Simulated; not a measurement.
**CeO2 (Fm-3m): from the cell to its phonons**

Task: relax CeO2 (Fm-3m), then find its harmonic phonons.

Method: DFT PBE+U, scalar-relativistic, plane waves, PAW.

The experiments to compare with:

For CeO2, cubic fluorite (NIST standard powder, 100 micrometre thin sample, 25 keV beam), “New synchrotron powder diffraction facility for long-duration experiments” (2017, pmc:5294393) gives, by synchrotron X-ray powder diffraction, refinement: lattice constant a (cubic a, average of weekly measurements over 17 weeks) 5.41168 ± 2e-05 Å [Average of repeated refinements on a certified reference powder (certified a = 5.41165 …].

“Probing individual layers in functional oxide multilayers by wavelength-dependent Raman scattering” (2012, arxiv:1205.3334) reports for CeO2, fluorite, by Raman scattering (strain-free reference powder, 300 K): Raman mode (F2g) about 465 cm⁻¹.

Report form: the programs' logs are mostly left out.

## Step 1: Set-up

The structure is cubic, space group Fm-3m (No. 225). The conventional cell has a = 5.407 Å, b = 5.407 Å, c = 5.407 Å, α = 90.00°, β = 90.00°, γ = 90.00°. Nearest to Ce lie 8 O at 2.34 Å. Nearest to O lie 4 Ce at 2.34 Å. Farther neighbours and most contacts between anions are not listed.

Coordinates:

```cif
data_structure
_symmetry_space_group_name_H-M 'Fm-3m'
_symmetry_Int_Tables_number 225
_cell_length_a 5.4073
_cell_length_b 5.4073
_cell_length_c 5.4073
_cell_angle_alpha 90.000
_cell_angle_beta 90.000
_cell_angle_gamma 90.000
_cell_volume 158.10
loop_
_atom_site_label
_atom_site_type_symbol
_atom_site_symmetry_multiplicity
_atom_site_Wyckoff_symbol
_atom_site_fract_x
_atom_site_fract_y
_atom_site_fract_z
_atom_site_occupancy
Ce1 Ce 4 a 0.00000 0.00000 0.00000 1
O1 O 8 c 0.25000 0.75000 0.75000 1
```

## Step 2: Bringing the structure to rest, k-mesh 6×6×6

Harmonic phonons are second derivatives at a point where the forces vanish, and they are wanted at zero stress, so atoms and cell are relaxed first.

input.yaml

```yaml
crystal:
  lattice:
    - [0.0, 2.70365, 2.70365]
    - [2.70365, 0.0, 2.70365]
    - [2.70365, 2.70365, 0.0]
  atoms:
    - { symbol: Ce, position: [0.0, 0.0, 0.0] }
    - { symbol: O, position: [0.25, 0.25, 0.25] }
    - { symbol: O, position: [0.75, 0.75, 0.75] }
kpoints:
  mp_grid: { grid: [6, 6, 6] }
hamiltonian:
  xc: pbe
  hubbard: { sites: [{ species: Ce, l: f, u_eff: 5.0 }] }
scf:
  occupations: { method: gaussian, width: 0.02 }
output:
  forces: true
  stress: true
  eigenvalues: true
  write_density: true
  write_potential: true
  elf: true
  volumetric_format: npy
relax:
  adjacent_minimum: "off"
  f_tol: 0.005
  max_steps: 80
  cell: { stress_tol: 0.05 }
```

Started as:

```console
dft run input.yaml --threads 4 --pin off --max-ram 14336MiB --backend cpu --events-out ev --progress --plain --runs-dir out
```

The job ended after 4.6 s (4 threads of Arm Neoverse V1, shared host; peak memory 0.34 GiB; 14 s of CPU time).

Step by step:

| step | energy less that of the first step (eV) | largest force component (eV/Å) | pressure (GPa) | volume (Å³) |
| --- | --- | --- | --- | --- |
| 1 | 0.0000 | 0.0000 | 6.99 | 39.53 |
| 2 | -0.0030 | 0.0000 | -4.89 | 42.03 |
| 3 | -0.0242 | 0.0000 | -0.26 | 40.96 |
| 4 | -0.0244 | 0.0000 | 0.01 | 40.90 |
| 5* | -0.0297 | 0.0000 | 0.25 | 40.90 |
| 6 | -0.0295 | 0.0000 | 0.01 | 40.96 |
| 7* | -0.0295 | 0.0000 | 0.01 | 40.96 |

Relaxation steps marked * repeat the geometry before them on a plane-wave basis chosen anew for their cell, so energy and pressure can jump there.

The run keeps the 48 symmetry operations that it works with, so distortions that break them were not tested.

| conventional cell, symmetrised | before | after | change |
| --- | --- | --- | --- |
| a (Å) | 5.407 | 5.472 | +1.2 % |
| b (Å) | 5.407 | 5.472 | +1.2 % |
| c (Å) | 5.407 | 5.472 | +1.2 % |
| volume (Å³/atom) | 13.18 | 13.65 | +3.6 % |

Final coordinates:

```cif
data_structure
_symmetry_space_group_name_H-M 'P 1'
_symmetry_Int_Tables_number 1
_cell_length_a 3.8691
_cell_length_b 3.8691
_cell_length_c 3.8691
_cell_angle_alpha 60.000
_cell_angle_beta 60.000
_cell_angle_gamma 60.000
_cell_volume 40.96
loop_
_atom_site_label
_atom_site_type_symbol
_atom_site_fract_x
_atom_site_fract_y
_atom_site_fract_z
_atom_site_occupancy
Ce1 Ce 0.00000 0.00000 0.00000 1
O2 O 0.25000 0.25000 0.25000 1
O3 O 0.75000 0.75000 0.75000 1
```

Numbers from this step:

- pressure: 0.01072 GPa
- gap on the k-mesh: 2.389 eV
- volume per atom: 13.65 Å³
- direct gap on mesh: 2.502 eV

Valence density in the ac plane of a cell with a along [110], b along [-110] and c along [001] of the cube at fractional y = 0.000, with atoms of Ce and O within 0.2 Å of it. It is the smooth field of the valence electrons, not physical close to the nuclei.

Ten even steps from '_' (-3.3 e/Å³) to '@' (7.0 e/Å³), each cell a mean:
```
::++==----------==++--::++==----------==++--
++====----====----==++++====----====----==++
==------++##**==------==------++##**==------
------==**@@%%++------------==**@@%%++------
--------++##**==--------------++##**==------
----------====------------------====--------
--------------------------------------------
--------------------------------------------
--------------------------------------------
--------==++++----------------==++++--------
--------**@@%%==--------------**@@%%==------
------==**@@%%==------------==**@@%%==------
====----==++++==----======----==++++==----==
==++==------------==++==++==------------==++
__====----------==++::__====----------==++::
```
Columns run along a (7.7 Å), rows up along c (5.5 Å), edges of the conventional cell, whose origin can differ from the input's. Atoms in or near the plane, at fractional coordinates: Ce at (0.00, 0.00), Ce at (0.50, 0.00), O at (0.25, 0.25), O at (0.75, 0.25), O at (0.25, 0.75), O at (0.75, 0.75).

ELF in the ac plane of a cell with a along [110], b along [-110] and c along [001] of the cube at fractional y = 0.000, with atoms of Ce and O within 0.2 Å of it. It is the smooth field of the valence electrons, not physical close to the nuclei.

Ten even steps from '_' (0.01) to '@' (0.86), each cell a mean:
```
==@@@@--::--::::**@@**==@@@@--::--::::**@@**
@@@@**--**%%##====%%@@@@@@**--**%%##====%%@@
%%++::**@@%%%%##====##%%++::**@@%%%%##====##
....--%%%%++**%%++........--%%%%++**%%++....
____--%%@@%%%%@@**..______--%%@@%%%%@@**..__
____::**%%%%%%##==..______::**%%%%%%##==..__
______::------::..__________::------::..____
________........______________........______
____..--++****==::________..--++****==::____
____--##@@@@@@%%++..______--##@@@@@@%%++..__
____--%%%%**##@@**..______--%%%%**##@@**..__
==::::##%%**##%%==..--==::::##%%**##%%==..--
@@%%==++%%@@@@**--**@@@@%%==++%%@@@@**--**@@
%%@@##--==**++--++@@@@%%@@##--==**++--++@@@@
..##@@==........##@@==..##@@==........##@@==
```
Columns run along a (7.7 Å), rows up along c (5.5 Å), edges of the conventional cell, whose origin can differ from the input's. Atoms in or near the plane, at fractional coordinates: Ce at (0.00, 0.00), Ce at (0.50, 0.00), O at (0.25, 0.25), O at (0.75, 0.25), O at (0.25, 0.75), O at (0.75, 0.75).

Electrostatic potential energy in the ac plane of a cell with a along [110], b along [-110] and c along [001] of the cube at fractional y = 0.000, with atoms of Ce and O within 0.2 Å of it. With pseudopotentials it is smooth inside the atoms' cores, unlike the true potential.

Values in eV, 8 rows by 16 columns, each cell a mean:
```
-42 -24   3  12  11   8 -14 -39 -42 -24   3  12  11   8 -14 -39
 -3   5   8 -21 -28   0   8  -1  -3   5   8 -21 -28   0   8  -1
 14  15  12 -12 -18   6  15  14  14  15  12 -12 -18   6  15  14
 16  16  16  15  15  15  16  16  16  16  16  15  15  15  16  16
 16  16  16  13  12  15  16  16  16  16  16  13  12  15  16  16
 12  14  10 -21 -28   2  15  13  12  14  10 -21 -28   2  15  13
-12  -1   8 -12 -18   4   4  -9 -12  -1   8 -12 -18   4   4  -9
-46 -29   1  13  14   8 -18 -44 -46 -29   1  13  14   8 -18 -44
```
Columns run along a (7.7 Å; values clipped at the 3rd and 97th percentile), rows up along c (5.5 Å), edges of the conventional cell, whose origin can differ from the input's. Atoms in or near the plane, at fractional coordinates: Ce at (0.00, 0.00), Ce at (0.50, 0.00), O at (0.25, 0.25), O at (0.75, 0.25), O at (0.25, 0.75), O at (0.75, 0.75).

In this step the volume went from 13.18 to 13.65 Å³/atom.

## Step 3: Bringing the structure to rest, k-mesh 8×8×8

The relaxation is repeated from its end, on the mesh and smearing that suit the cell and gap now reached.

input.yaml, the sections that differ from step 2:

```yaml
crystal:
  lattice:
    - [0.0, 2.7358725558, 2.7358725558]
    - [2.7358725558, 0.0, 2.7358725558]
    - [2.7358725558, 2.7358725558, 0.0]
  atoms:
    - { symbol: Ce, position: [0.0, 0.0, 0.0] }
    - { symbol: O, position: [0.25, 0.25, 0.25] }
    - { symbol: O, position: [0.75, 0.75, 0.75] }
kpoints:
  mp_grid: { grid: [8, 8, 8] }
output:
  forces: true
  stress: true
  eigenvalues: true
# hamiltonian, scf, relax: as in step 2
```

Elapsed: 2.5 s, on 4 threads; peak memory 0.36 GiB; 8.4 s of CPU time.

Little changed from the start: no atom moved by 0.005 Å and no cell edge by 0.1 %.

Numbers from this step:

```
pressure           : 0.01212 GPa
gap on the k-mesh  : 2.267 eV
direct gap on mesh : 2.423 eV
```

In this step the volume went from 13.65 to 13.65 Å³/atom.

## Step 4: Relaxing to small forces for the phonons

Phonons need a cell at rest on their own settings, so the relaxation is repeated with tight tolerances on forces and stress on the k mesh and occupations of the first response run.

Edit input.yaml of step 3 so:

```diff
@@ -15,3 +15,3 @@
 scf:
-  occupations: { method: gaussian, width: 0.02 }
+  occupations: { method: fixed }
 output:
@@ -22,4 +22,4 @@
   adjacent_minimum: "off"
-  f_tol: 0.005
-  max_steps: 80
-  cell: { stress_tol: 0.05 }
+  f_tol: 0.001
+  max_steps: 60
+  cell: { stress_tol: 0.01 }
```

Run time: 3 s. Hardware: 4 threads; peak memory 0.36 GiB.

Little changed from the start: no atom moved by 0.005 Å and no cell edge by 0.1 %.

Numbers from this step:

* pressure: 3.49e-4 GPa

The forces vanish by symmetry and the pressure is 0.000 GPa, within the tolerances set. The cell now holds 13.65 Å³/atom.

## Step 5: Linear response at the zone centre

The zone centre comes first: it holds the modes that light can see, as far as symmetry allows. The response to a homogeneous field gives the Born charges and the dielectric tensor.

input.yaml

```yaml
crystal:
  lattice:
    - [0.0, 2.7359315297, 2.7359315297]
    - [2.7359315297, 0.0, 2.7359315297]
    - [2.7359315297, 2.7359315297, 0.0]
  atoms:
    - { symbol: Ce, position: [0.0, 0.0, 0.0] }
    - { symbol: O, position: [0.25, 0.25, 0.25] }
    - { symbol: O, position: [0.75, 0.75, 0.75] }
kpoints:
  mp_grid: { grid: [8, 8, 8] }
hamiltonian:
  xc: pbe
  hubbard: { sites: [{ species: Ce, l: f, u_eff: 5.0 }] }
scf:
  occupations: { method: fixed }
  convergence: { dr2_threshold: 1.0e-10 }
output:
  eigenvalues: true
phonons:
  method: dfpt
  dielectric: true
  rigid_motions: translations
```

It took 34 s on 4 threads; peak memory 0.67 GiB.

Numbers from this step:

* sum-rule residual before enforcement: 7.10e-5 eV/Å²
* miss of the charge sum rule: 6.14e-4 e
* estimated error of the dielectric tensor: 0.01866
* estimated error of the Born charges: 0.01848 e
* point group: m-3m
* highest optical mode at the zone centre (no LO-TO term): 431.0 cm⁻¹
* lowest optical zone-centre mode: 258.6 cm⁻¹
* mean high-frequency dielectric constant: 6.508
* largest Born charge (third of the trace): 5.523 e
* mean static dielectric constant: 27.55
* top of the zone-centre spectrum with the field: 532.0 cm⁻¹

Without the LO-TO term. Patterns of degenerate modes are one choice out of their space. The modes at Γ (shares of kinetic energy by element, %):

| mode | frequency (cm⁻¹) | symmetry | Ce % | O % |
| --- | --- | --- | --- | --- |
| 1 | 0.0 | acoustic | 81 | 19 |
| 2 | 0.0 | acoustic | 81 | 19 |
| 3 | 0.0 | acoustic | 81 | 19 |
| 4 | 258.6 | T1u | 19 | 81 |
| 5 | 258.6 | T1u | 19 | 81 |
| 6 | 258.6 | T1u | 19 | 81 |
| 7 | 431.0 | T2g | 0 | 100 |
| 8 | 431.0 | T2g | 0 | 100 |
| 9 | 431.0 | T2g | 0 | 100 |

Displacements in mode 6 (258.6 cm⁻¹), the largest set to 1:
```
Ce1 -0.12 -0.23 -0.10
O2   0.53  1.00  0.44
O3   0.53  1.00  0.44
```

Displacements in mode 7 (431.0 cm⁻¹), the largest set to 1:
```
Ce1  0.00  0.00  0.00
O2  -0.27 -0.20 -1.00
O3   0.27  0.20  1.00
```

Optical modes at the zone centre, without and with the macroscopic field of the longitudinal modes; each column is sorted by frequency, so a row need not hold one and the same mode. Modes with and without the field, by row:

| rank among optical modes | no field (cm⁻¹) | q along (1, 0, 0) (cm⁻¹) |
| --- | --- | --- |
| 1 | 258.6 | 258.6 |
| 2 | 258.6 | 258.6 |
| 3 | 258.6 | 431 |
| 4 | 431 | 431 |
| 5 | 431 | 431 |
| 6 | 431 | 532 |

Born charge (rows field, columns displacement) (e), principal values of the symmetric part by kind of site:

| atom | atoms with these values | low | middle | high | mean |
| --- | --- | --- | --- | --- | --- |
| Ce1 | 1 | 5.52 | 5.52 | 5.52 | 5.52 |
| O2 | 2 | -2.76 | -2.76 | -2.76 | -2.76 |

In full for Ce1:

```
5.52 0.00 0.00
0.00 5.52 0.00
0.00 0.00 5.52
```

High-frequency dielectric tensor:

```
6.51 0.00 0.00
0.00 6.51 0.00
0.00 0.00 6.51
```

Static dielectric tensor (ions relaxed, fixed cell):

```
27.55  0.00  0.00
 0.00 27.55  0.00
 0.00  0.00 27.55
```

Transverse modes. Lines of the infrared spectrum (strongest = 100):

| position (cm⁻¹) | label | relative intensity |
| --- | --- | --- |
| 259 | T1u | 100 |
| 431 | T2g | 0.0 |

Before it was imposed, the acoustic sum rule was missed by 7.1e-5 eV/Å² and the charge sum rule by 6.1e-4 e. Small misses are needed for a sound result but don't prove that mesh and cutoff are converged. The lowest optical mode is real, 259 cm⁻¹.

## Step 6: Response at finite wavevector

Stability and thermal properties need the whole zone. Linear response on a 4×4×4 q mesh gives force constants as far as a supercell of that size would, and the tensors from the zone-centre run are typed in so that the long-range dipole term is interpolated apart.

input.yaml, the sections that differ from step 5:

```yaml
phonons:
  method: dfpt
  qmesh: [4, 4, 4]
  temperatures: { t_max: 1000, t_step: 50 }
  qpath:
    path:
      - [[0.0, 0.0, 0.0], [0.5, 0.0, 0.5], [0.625, 0.25, 0.625]]
      - [[0.375, 0.375, 0.75], [0.0, 0.0, 0.0], [0.5, 0.5, 0.5], [0.5, 0.25, 0.75], [0.5, 0.0, 0.5]]
    npoints: 10
  non_analytic_term:
    high_frequency_dielectric_tensor: [[6.5083, 0.0, 0.0], [0.0, 6.5083, 0.0], [0.0, 0.0, 6.5083]]
    born_effective_charges:
      - { species: Ce, tensor: [[5.5234, 0.0, 0.0], [0.0, 5.5234, 0.0], [0.0, 0.0, 5.5234]] }
      - { species: O, tensor: [[-2.7617, 0.0, 0.0], [0.0, -2.7617, 0.0], [0.0, 0.0, -2.7617]] }
      - { species: O, tensor: [[-2.7617, 0.0, 0.0], [0.0, -2.7617, 0.0], [0.0, 0.0, -2.7617]] }
    source: "zone-centre run at this cell"
# crystal, kpoints, hamiltonian, scf, output: as in step 5
```

The job ended after 3.6 min (4 threads; peak memory 2.3 GiB).

Numbers from this step:

| Property | Result |
| --- | --- |
| sum-rule residual before enforcement | 3.92e-4 eV/Å² |
| lowest frequency on the path | 0 cm⁻¹ |
| highest frequency on the path or at a solved wavevector | 570.0 cm⁻¹ |
| mean frequency | 291.3 cm⁻¹ |
| Debye temperature (second moment) | 602 K |
| logarithmic mean frequency | 253.1 cm⁻¹ |
| lowest mode on the q mesh (acoustic modes at Γ apart) | 78.63 cm⁻¹ |
| zero-point energy per atom | 54.18 meV |
| heat capacity at 300 K | 20.79 J/(mol atoms K) |
| vibrational entropy at 300 K | 22.39 J/(mol atoms K) |
| edges of the widest gap between branches, on path and mesh | 464.2, 503.9 cm⁻¹ |

Frequencies (cm⁻¹) solved at each irreducible wavevector; negative means imaginary. Frequencies by wavevector, by row:

| q in reciprocal lattice units | star | mode 1 | mode 2 | mode 3 | mode 4 | mode 5 | mode 6 | mode 7 | mode 8 | mode 9 |
| --- | --- | --- | --- | --- | --- | --- | --- | --- | --- | --- |
| 0 0 0 | 1 | 0 | 0 | 0 | 258.6 | 258.6 | 258.6 | 431 | 431 | 431 |
| 0 0 0.25 | 8 | 84.4 | 84.4 | 141.7 | 282.3 | 282.3 | 409.3 | 410.2 | 410.2 | 521.2 |
| 0 0 -0.5 | 4 | 110.2 | 110.2 | 196.3 | 332.1 | 332.1 | 367.9 | 367.9 | 398 | 503.9 |
| 0 0.25 0.25 | 6 | 78.6 | 78.6 | 187.2 | 239 | 239 | 323.2 | 435.5 | 435.5 | 549.9 |
| 0 0.25 -0.5 | 24 | 114.4 | 144.1 | 194 | 229.5 | 265.1 | 284.5 | 415.4 | 438.1 | 545.9 |
| 0 0.25 -0.25 | 12 | 111.2 | 132 | 182.5 | 214.8 | 337.2 | 344.8 | 356.1 | 447.3 | 531.1 |
| 0 -0.5 -0.5 | 3 | 123.7 | 123.7 | 129.8 | 217.1 | 217.1 | 254 | 437.1 | 437.1 | 570 |
| 0.25 -0.5 -0.25 | 6 | 124.8 | 170.9 | 185.7 | 187.8 | 187.8 | 357.2 | 357.2 | 464.2 | 553.2 |

[end of part 1 of 2]

[Logs are printed without paths, hosts, clocks, repeated set-up lines and the standing remarks that a program may print on its own settings, such as how far it seeks lower states.]

[Hosts, paths, dates, database ids (printed as entryN), source tags and the programs' standing remarks are cut or masked in the printed files.]
